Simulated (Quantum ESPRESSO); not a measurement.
Entries from a set of simulations; values are calculated unless marked as measured.

```xyz
5
Lattice="3.127 0.000 0.000 -1.563 2.708 0.000 0.000 0.000 4.606" Properties=species:S:1:pos:R:3 pbc="T T T" subject="NiH2O2: energy against a fixed spin moment" method="PBE; plane waves with GBRV 1.5 PBE potentials, no spin-orbit coupling (and 1 further level or step)" program="Quantum ESPRESSO 7.5" settings_of_one_run="GBRV 1.5 PBE, cutoff 544.23 eV, 8×8×8 k-mesh, 42 bands, fermi-dirac occupations, smearing width 0.1 eV, collinear spin, SCF threshold 1.00e-8, starting moments 2 0 0 0 0 μB" cost="12 runs, 11 min in all on 2 MPI ranks of Arm Neoverse V2, shared host (the runs of this entry)" notes="The run is spin-polarised, with a total moment of 2.00 μB a cell (absolute 2.04). The cell holds one seeded atom, so opposed orders, which may lie lower, cannot form in it. No Hubbard term acts here. In such compounds local and semilocal functionals without one often delocalise the d electrons, and can shrink or lose moments and miss the size, sign and order of the couplings." moment_of_the_free_run="2.00 μB a cell" energy_at_zero_total_moment="541 meV a cell over the lowest"
Ni    0.000    0.000    0.000
H     0.000    1.805    2.090
H     1.563    0.903    2.516
O     0.000    1.805    0.992
O     1.563    0.903    3.614
```

[Logs and program files are shortened in this print: banners, set-up blocks, solver, clock and traceback lines can be left out without a mark of their own.]

[Logs are printed without paths, hosts, clocks, repeated set-up lines and the standing remarks that a program may print on its own settings, such as how far it seeks lower states.]

[Hosts, paths, dates, database ids (printed as entryN), source tags and the programs' standing remarks are cut or masked in the printed files.]

[Where a cell is said to come from a database of computed structures, the database is the Materials Project.]
